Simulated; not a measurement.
## Phonon-limited resistivity of LuNi2B2C (I4/mmm)

Wanted: the electron–phonon coupling λ, α²F(ω) and the phonon-limited resistivity of LuNi2B2C (I4/mmm), on meshes from cheap to dear.

Calculated with an electronic-structure code; DFT PBEsol, scalar-relativistic, plane waves, PAW.

**Measured values to reproduce.**

“Superconducting properties of YxLu(1-x)Ni2B2C and La3Ni2B2N3: A comparison between experiment and Eliashberg theory” (1999, arxiv:cond-mat/9911305) reports for LuNi2B2C, by specific heat (annealed polycrystal, induction melted): Sommerfeld coefficient γ (normal state, 9 T, extrapolated to T = 0) 20.6 ± 0.2 mJ/(mol K²).

**1. Set-up**

The structure is tetragonal, space group I4/mmm (No. 139). Conventional cell: a = 3.466 Å, b = 3.466 Å, c = 10.546 Å, α = 90.00°, β = 90.00°, γ = 90.00°. Lu has 4 C at 2.45 Å and 8 B at 2.87 Å nearest. Ni has 4 B at 2.08 Å nearest. Nearest to B lie 1 C at 1.49 Å and 4 Ni at 2.08 Å and 4 Lu at 2.87 Å. C has 2 B at 1.49 Å and 4 Lu at 2.45 Å nearest. Farther neighbours are not listed.

**2. Relaxation**

Lattice constant and positions set the bands and the force constants, so the cell is relaxed first.

File input.yaml:

```yaml
crystal:
  lattice:
    - [-1.733008, 1.733008, 5.27319]
    - [1.733008, -1.733008, 5.27319]
    - [1.733008, 1.733008, -5.27319]
  atoms:
    - { symbol: Lu, position: [0.0, 0.0, 0.0] }
    - { symbol: Ni, position: [0.75, 0.25, 0.5] }
    - { symbol: Ni, position: [0.25, 0.75, 0.5] }
    - { symbol: B, position: [0.359018, 0.359018, 0.0] }
    - { symbol: B, position: [0.640982, 0.640982, 0.0] }
    - { symbol: C, position: [0.5, 0.5, 0.0] }
kpoints:
  mp_grid: { grid: [10, 10, 10] }
hamiltonian:
  xc: pbesol
scf:
  occupations: { method: gaussian, width: 0.1 }
output:
  forces: true
  stress: true
  eigenvalues: true
relax:
  adjacent_minimum: "off"
  f_tol: 0.005
  max_steps: 80
  cell: { stress_tol: 0.05 }
```

Launch:

```sh
$ dft run input.yaml --threads 16 --pin off --max-ram 61440MiB --backend cuda --events-out ev --progress --plain --runs-dir out --max-vram 78GiB
```

Numbers of over 12 decimals in the logs are rounded to 6 here.

Log:

```text
basis.fft_grid_basis auto: the FFT boxes are laid along the combinations [[1, 0, 1], [0, 1, 1], [0, 0, 1]] of the cell's own vectors, 3.466, 3.466 and 5.815 Å long. The dense box has 24×24×40 points. Along the cell's own vectors, as sized, it would have 40×40×40, 2.78 times as many. Of the 16 symmetry operations that the crystal satisfies within crystal.symmetry.tolerance (time reversal apart; of a slab, those that k [...]
Engine: dft, aarch64-unknown-linux-gnu
Pseudopotentials: kind: paw
Pseudopotential: Lu, paw, valence charge 25, recommended cutoff 420 eV (normal), Lu.paw
Pseudopotential: Ni, paw, valence charge 18, recommended cutoff 420 eV (normal), Ni.paw
Pseudopotential: B, paw, valence charge 3, recommended cutoff 420 eV (normal), B.paw
Pseudopotential: C, paw, valence charge 4, recommended cutoff 420 eV (normal), C.paw
Functional definition: PBEsol
  exchange = pbesol_x
  correlation = pbesol_c
[...]
Crystal: 6 atoms, lattice volume = 63.348 Å³
Basis set: ecut = 420 eV, 1217 PW (Γ), FFT grids on a1+a3, a2+a3, a3, exchange–correlation on 48×48×80 points (8 copies of the dense FFT grid, shifted against one another)
Bands: 43, of which v1, the nominal top of the filled ones, is band 36 counted from 1 (35 counted from 0)
Symmetry: 16 space group operations
Space group: I4/mmm (ITA 139), of the structure as read, at distance tolerance 4.0e-5 Å
k-points: 102 of 1000
Non-local potential: Lu, projectors of the file, l = 0: 3, l = 1: 2, l = 2: 2, l = 3: 3
Non-local potential: Ni, projectors of the file, l = 0: 3, l = 1: 2, l = 2: 3, l = 3: 1
Non-local potential: B, projectors of the file, l = 0: 2, l = 1: 2, l = 2: 1
Non-local potential: C, projectors of the file, l = 0: 2, l = 1: 2, l = 2: 1
PAW form: soft (Blöchl's): semilocal exchange-correlation on the pseudo side does not see the compensation charge
PAW frozen core: Lu, regenerated for the run's functional, and the local potential with it (the file was generated under x = pbe(κ = 0.804, μ = 0.219515), c = pbe(β = 0.066725))
PAW frozen core: Ni, regenerated for the run's functional, and the local potential with it (the file was generated under x = pbe(κ = 0.804, μ = 0.219515), c = pbe(β = 0.066725))
PAW frozen core: B, regenerated for the run's functional, and the local potential with it (the file was generated under x = pbe(κ = 0.804, μ = 0.219515), c = pbe(β = 0.066725))
PAW frozen core: C, regenerated for the run's functional, and the local potential with it (the file was generated under x = pbe(κ = 0.804, μ = 0.219515), c = pbe(β = 0.066725))
PAW one-centre angular grid: Lu, 590 points (default); XC on 64 Gauss nodes
PAW one-centre angular grid: Ni, 590 points (default); XC on 64 Gauss nodes
PAW one-centre angular grid: B, 110 points (default); XC on 64 Gauss nodes
[...]
Initial density: superposition of atomic densities (neutral atoms: chi_scale 0, normalization atom), corrected by the library's trained network
Initial wavefunctions: pseudopotential atomic-orbital guess
[...]
Functional: x = pbesol(κ = 0.804, μ = 0.123457), c = pbesol(β = 0.046)
SCF iter   1: F=—  HF=-26776.676049 eV  |F-HF|=—  |Δ(HF+E_count)|=         —  Δρ=1.58e-2  dr2=1.19e-1  ethr=1.77e-3  ⟨swp⟩=6.8  Hψ=20418  notcnv=0
preconditioner: auto → Kerker (q_TF=auto, 2.781 Å⁻¹)  [metal: Δε(μ)=0.005 eV  Ē_g=10.506 eV  σ=0.100 eV  W_gap=0.03  n_scr=24 (ndim 8)  ℏωp=34.0 eV  f_vac=0.000  D(μ)=3.58/eV (n_scr^D=32)]
SCF iter   2: F=—  HF=-26776.660789 eV  |F-HF|=—  |Δ(HF+E_count)|=   1.53e-2  Δρ=4.42e-3  dr2=1.64e-2  ethr=1.68e-4  ⟨swp⟩=2.5  Hψ=9038  notcnv=0  defer=61
[...]
SCF iter   9: F=-26776.657626 eV  HF=-26776.657626 eV  |F-HF|=2.93e-8  |Δ(HF+E_count)|=   1.71e-7  Δρ=9.07e-6  dr2=4.89e-8  ethr=1.41e-10  ⟨swp⟩=11.0  Hψ=33689  notcnv=0
SCF 1 converged in 9 iterations: F = -26776.657626 eV  dr2 = 4.89e-8
[...]
SCF 2 converged in 8 iterations: F = -26776.691062 eV  dr2 = 3.89e-7
[...]
SCF 3 converged in 8 iterations: F = -26776.696572 eV  dr2 = 7.24e-8
[...]
SCF 4 converged in 6 iterations: F = -26776.696935 eV  dr2 = 3.21e-7
[...]
SCF 5 converged in 7 iterations: F = -26776.697026 eV  dr2 = 1.53e-8
[...]
SCF 6 converged in 7 iterations: F = -26776.695006 eV  dr2 = 2.97e-11
[...]
SCF converged after 7 iterations
Free energy (F): -26776.695006 eV
Harris-Foulkes:  -26776.695006 eV  (|F-HF|=1.82e-11)
Internal energy: -26776.677608 eV  (E = F + TS)
E sigma→0 (E₀):  -26776.686307 eV
Entropy (-TS):   -0.017398 eV (-2.900 meV/atom)
Fermi energy:    16.689987 eV
--- Per-component energies (eV) ---
  E_band       = -475.937735
  E_kinetic    = 1181.101905
  E_local      = -14328.968516  (includes V_loc(G=0)·N_el)
  E_nonlocal   = 1897.167975
  E_hartree    = 6047.697024
  E_xc         = -502.849828
  E_vxc        = -619.298535  (∫ρ·V_xc dr)
  E_paw        = -10686.531991  (= ΣΔE_a)
  E_vpaw       = -701.335656  (= ΣTr[D̂ρ^β])
  E_aug_tail   = 0.001040  (compensation charges beyond the density's cutoff)
  E_ewald      = -10385.932484
  E_core_change = 1.637268  (= ΣΔE_core)
  E_smearing   = -0.017398  (= −TS)
  E_closure    = -0.000000  (closes the sum)
  Σ components = -26776.695006   (vs F -26776.695006, Δ=0.00e0)
--- Forces (eV/Å), atoms counted from 1 ---
  atom   1  Lu     0.00000000     0.00000000    -0.00000000
  atom   2  Ni    -0.00000000    -0.00000000     0.00000000
  atom   3  Ni    -0.00000000     0.00000000     0.00000000
  atom   4  B      0.00000000     0.00000000    -0.00024316
  atom   5  B      0.00000000     0.00000000     0.00024316
  atom   6  C     -0.00000000    -0.00000000     0.00000000
  max |Σ_I F_I| component: 2.60e-18 eV/Å
--- Stress (GPa, compression-positive) ---
       -0.029325       0.000000      -0.000000
        0.000000      -0.029325       0.000000
       -0.000000      -0.000000      -0.016000
  P = ⅓ Tr σ = -0.0249 GPa (-0.249 kbar)
--- Band table (eV; the first three rows and the last of 102) ---
  k-point 0: bands = [... 32 lower, 15.6062, 16.0335, 16.0335, 16.1833, 16.2202, 16.5358, 20.8891, 21.1405, ... 3 higher]
  k-point 1: bands = [... 32 lower, 15.4180, 15.4306, 15.6024, 16.6137, 16.9810, 17.4205, 20.8610, 21.2908, ... 3 higher]
  k-point 2: bands = [... 32 lower, 15.0332, 15.1561, 15.1847, 16.7662, 17.1270, 19.3621, 20.7293, 21.5053, ... 3 higher]
  k-point 101: bands = [... 32 lower, 15.3122, 15.5284, 16.2202, 16.9919, 19.2287, 19.2287, 19.3154, 19.3154, ... 3 higher]
--- Relaxed structure (5 steps of the walk, 5 accepted, 1 SCFs on fresh bases) ---
  F+E_penalty+E_count = -26776.69500624 eV   max|allowed force component| = 2.432e-4 eV/Å   (the final SCF, on the basis selected at the relaxed cell)
  cell:  # Å, volume = 61.5199 Å³
    - [-1.711987, 1.711987, 5.247523]
    - [1.711987, -1.711987, 5.247523]
    - [1.711987, 1.711987, -5.247523]
  atoms:
    - { symbol: Lu, position: [0, 0, 0] }
    - { symbol: Ni, position: [0.750000, 0.250000, 0.500000] }
    - { symbol: Ni, position: [0.250000, 0.750000, 0.500000] }
    - { symbol: B, position: [0.358176, 0.358176, 0] }
    - { symbol: B, position: [0.641824, 0.641824, 0] }
    - { symbol: C, position: [0.500000, 0.500000, 0] }
```

It took 18 s on 1 × NVIDIA GB200 with 16 threads of Arm Neoverse V2, shared host; peak memory 1.2 GiB.

This run has no spin polarisation, although Ni can carry a moment.

The steps of the relaxation:

| step | energy less that of the first step (eV) | largest force component (eV/Å) | pressure (GPa) | volume (Å³) |
| --- | --- | --- | --- | --- |
| 1 | 0.0000 | 0.2700 | -5.44 | 63.35 |
| 2 | -0.0334 | 0.2203 | -1.74 | 62.11 |
| 3 | -0.0389 | 0.1010 | 0.16 | 61.50 |
| 4 | -0.0393 | 0.0446 | 0.10 | 61.50 |
| 5 | -0.0394 | 0.0005 | 0.00 | 61.52 |
| 6 | -0.0374 | 0.0002 | -0.02 | 61.52 |

The log counts 1 steps on a newly chosen plane-wave basis, not all of them marked here; energy and pressure can jump at such steps.

The run keeps the 16 symmetry operations that it works with, so distortions that break them were not tested.

| conventional cell, symmetrised | before | after | change |
| --- | --- | --- | --- |
| a (Å) | 3.466 | 3.424 | -1.2 % |
| b (Å) | 3.466 | 3.424 | -1.2 % |
| c (Å) | 10.546 | 10.495 | -0.5 % |
| volume (Å³/atom) | 10.56 | 10.25 | -2.9 % |

The relaxed structure:

```cif
data_structure
_symmetry_space_group_name_H-M 'P 1'
_symmetry_Int_Tables_number 1
_cell_length_a 5.7791
_cell_length_b 5.7791
_cell_length_c 5.7791
_cell_angle_alpha 145.537
_cell_angle_beta 145.537
_cell_angle_gamma 49.536
_cell_volume 61.52
loop_
_atom_site_label
_atom_site_type_symbol
_atom_site_fract_x
_atom_site_fract_y
_atom_site_fract_z
_atom_site_occupancy
Lu1 Lu 0.00000 0.00000 0.00000 1
Ni2 Ni 0.75000 0.25000 0.50000 1
Ni3 Ni 0.25000 0.75000 0.50000 1
B4 B 0.35818 0.35818 0.00000 1
B5 B 0.64182 0.64182 0.00000 1
C6 C 0.50000 0.50000 0.00000 1
```

This step gave:

| Item | Value |
| --- | --- |
| pressure | -0.02488 GPa |
| volume per atom | 10.25 Å³/atom |
| metallic on mesh | yes |
| gap on the k-mesh | 0 eV |

The largest force is now 2.4e-4 eV/Å and the largest stress component 0.029 GPa.

**3. Relaxing tightly for phonons**

Residual forces and stress shift phonon frequencies, so the cell is relaxed again, with tight thresholds and the mesh and smearing of this input.

File input.yaml:

```yaml
crystal:
  lattice:
    - [-1.7119872837, 1.7119872837, 5.2475232761]
    - [1.7119872837, -1.7119872837, 5.2475232761]
    - [1.7119872837, 1.7119872837, -5.2475232761]
  atoms:
    - { symbol: Lu, position: [0.0, 0.0, 0.0] }
    - { symbol: Ni, position: [0.75, 0.25, 0.5] }
    - { symbol: Ni, position: [0.25, 0.75, 0.5] }
    - { symbol: B, position: [0.3581758986, 0.3581758986, 0.0] }
    - { symbol: B, position: [0.6418241014, 0.6418241014, 0.0] }
    - { symbol: C, position: [0.5, 0.5, 0.0] }
kpoints:
  mp_grid: { grid: [12, 12, 12] }
hamiltonian:
  xc: pbesol
scf:
  occupations: { method: methfessel_paxton, width: 0.2 }
output:
  forces: true
  stress: true
  eigenvalues: true
relax:
  adjacent_minimum: "off"
  f_tol: 0.001
  max_steps: 60
  cell: { stress_tol: 0.01 }
```

Log:

```text
[the first part of the log is left out]
  E_closure    = 0.000000  (closes the sum)
  Σ components = -26776.690174   (vs F -26776.690174, Δ=0.00e0)
[...]
--- Stress (GPa, compression-positive) ---
        0.000133      -0.000000       0.000000
       -0.000000       0.000133       0.000000
        0.000000       0.000000      -0.000391
  P = ⅓ Tr σ = -0.0000 GPa (-0.000 kbar)
--- Band table (eV; the first three rows and the last of 163) ---
[...]
--- Relaxed structure (8 steps of the walk, 7 accepted, 2 SCFs on fresh bases) ---
[...]
cell:  # Å, volume = 61.4976 Å³
    - [-1.714016, 1.714016, 5.233208]
    - [1.714016, -1.714016, 5.233208]
    - [1.714016, 1.714016, -5.233208]
  atoms:
    - { symbol: Lu, position: [0, 0, 0] }
    - { symbol: Ni, position: [0.75, 0.25, 0.5] }
    - { symbol: Ni, position: [0.25, 0.75, 0.5] }
    - { symbol: B, position: [0.357661, 0.357661, 0] }
    - { symbol: B, position: [0.642339, 0.642339, 0] }
    - { symbol: C, position: [0.5, 0.5, 0] }
```

It took 12 s on 1 × NVIDIA GB200 with 16 threads; peak memory 1.2 GiB.

Step by step:

| step | energy less that of the first step (eV) | largest force component (eV/Å) | pressure (GPa) | volume (Å³) |
| --- | --- | --- | --- | --- |
| 1 | 0.0000 | 0.0688 | -0.02 | 61.52 |
| 2 | -0.0003 | 0.0498 | -0.06 | 61.53 |
| 3 | -0.0006 | 0.0078 | 0.23 | 61.43 |
| 4 | -0.0005 | 0.0049 | -0.08 | 61.52 |
| 5 | -0.0005 | 0.0133 | 0.03 | 61.49 |
| 6 | -0.0005 | 0.0017 | -0.04 | 61.51 |
| 7 | -0.0005 | 0.0001 | 0.00 | 61.50 |
| 8 | -0.0005 | 0.0000 | 0.00 | 61.50 |
| 9 | -0.0005 | 0.0000 | 0.00 | 61.50 |
| 10 | -0.0005 | 0.0000 | 0.00 | 61.50 |

The log counts 2 steps on a newly chosen plane-wave basis, not all of them marked here; energy and pressure can jump at such steps. Relaxation step 5 was tried and not accepted.

| conventional cell, symmetrised | before | after | change |
| --- | --- | --- | --- |
| a (Å) | 3.424 | 3.428 | +0.1 % |
| b (Å) | 3.424 | 3.428 | +0.1 % |
| c (Å) | 10.495 | 10.466 | -0.3 % |
| volume (Å³/atom) | 10.25 | 10.25 | -0.0 % |

The relaxed structure:

```xyz
6
Lattice="-1.7140 1.7140 5.2332 1.7140 -1.7140 5.2332 1.7140 1.7140 -5.2332" Properties=species:S:1:pos:R:3 pbc="T T T"
Lu    0.0000    0.0000    0.0000
Ni    0.0000    1.7140    2.6166
Ni    1.7140    0.0000    2.6166
B     0.0000    0.0000    3.7434
B     0.0000    0.0000    6.7230
C     0.0000    0.0000    5.2332
```

This step gave:

```yaml
pressure: -4.19e-5 GPa
```

The largest force is now 2.0e-6 eV/Å and the largest stress component 3.9e-4 GPa, small enough for phonons.

(Continued in part 2 of 3.)

[Logs are printed without paths, hosts, clocks, repeated set-up lines and the standing remarks that a program may print on its own settings, such as how far it seeks lower states.]

[Hosts, paths, dates, database ids (printed as entryN), source tags and the programs' standing remarks are cut or masked in the printed files.]
